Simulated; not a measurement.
# HfC (Fm-3m): energy less the reference against strain, fitted and tested on a withheld row

The database entry behind the starting cell differs from later determinations by our own check (about 0.2 % long), so it need not match the best structure at ambient conditions.

System: HfC (Fm-3m), 1 C and 1 Hf in the cell. From the study “HfC (Fm-3m) under biaxial strain in the (001) plane”.

Method: DFT LDA, scalar-relativistic, plane waves, PAW; PAW set soft_1. Settings shared by all rows: cutoff 420 eV. Spin-orbit coupling is left out, which can matter for the heavy elements here. The PAW files were made for PBE; the program adapts parts of them to the functional of the run, but their partial waves stay those of PBE, an approximation that was not tested in this session. Only the zone centre was solved, so an instability at another wavevector cannot show here.

Stress is positive in compression; energies are extrapolated to zero smearing, and E0 is that at rest; the edges not held and the atoms are relaxed in each cell; all runs use 16×16×16 k points and Methfessel-Paxton smearing of 0.2 eV.

The table, with one value held back:

```
strain (%)  energy less the reference (meV/atom)
        -4                                 86.75
        -3                                 46.95
        -2                                 20.08
        -1                                  4.83
         0                                  0.00
         1                                  4.52
         2                                 17.53
         3                                 38.30
         4                                     ?
```

**Question.** Choose a law, fit it, and give the withheld energy less the reference (strain = 4 %).

**Law.** Counted from rest, the energy starts with the square of the strain, and a cubic term holds the first anharmonic part. In symbols, E = c2 x² + c3 x³, x in %, with energy less the reference in meV/atom.

**Fit.** Least squares on 7 rows gives c2 = 4.7436 and c3 = -0.16693.

```
strain (%)  computed     fit  computed − fit
        -4     86.75  86.581           0.169
        -3     46.95  47.200          -0.250
        -2     20.08  20.310          -0.230
        -1      4.83   4.911          -0.081
         1      4.52   4.577          -0.057
         2     17.53  17.639          -0.109
         3     38.30  38.185           0.115
```

The cubic term is negative, so stretching costs less than compression of the same size.

**Prediction.** At strain = 4 % the law predicts 65.214 meV/atom. The computed value is 66.05 meV/atom, 0.836 above the prediction. The row lies beyond the fitted rows, so this is an extrapolation. The miss is 5.2 times the rms residual of the fit, 0.160.

Measured cost of this study's runs, whether or not they are used above (LDA, HfC, 2 atoms, cutoff 420 eV), all on 4 threads of Arm Neoverse V1, shared host:

| run | k-mesh | runs | wall time |
| --- | --- | --- | --- |
| cell relaxation | 8×8×8 | 1 | 2.1 s |
| cell relaxation | 16×16×16 | 10 | 3.2 to 17 s each |
| DFPT phonons | 16×16×16 | 9 | 16 to 40 s each |

[Logs are printed without paths, hosts, clocks, repeated set-up lines and the standing remarks that a program may print on its own settings, such as how far it seeks lower states.]

[Hosts, paths, dates, database ids (printed as entryN), source tags and the programs' standing remarks are cut or masked in the printed files.]
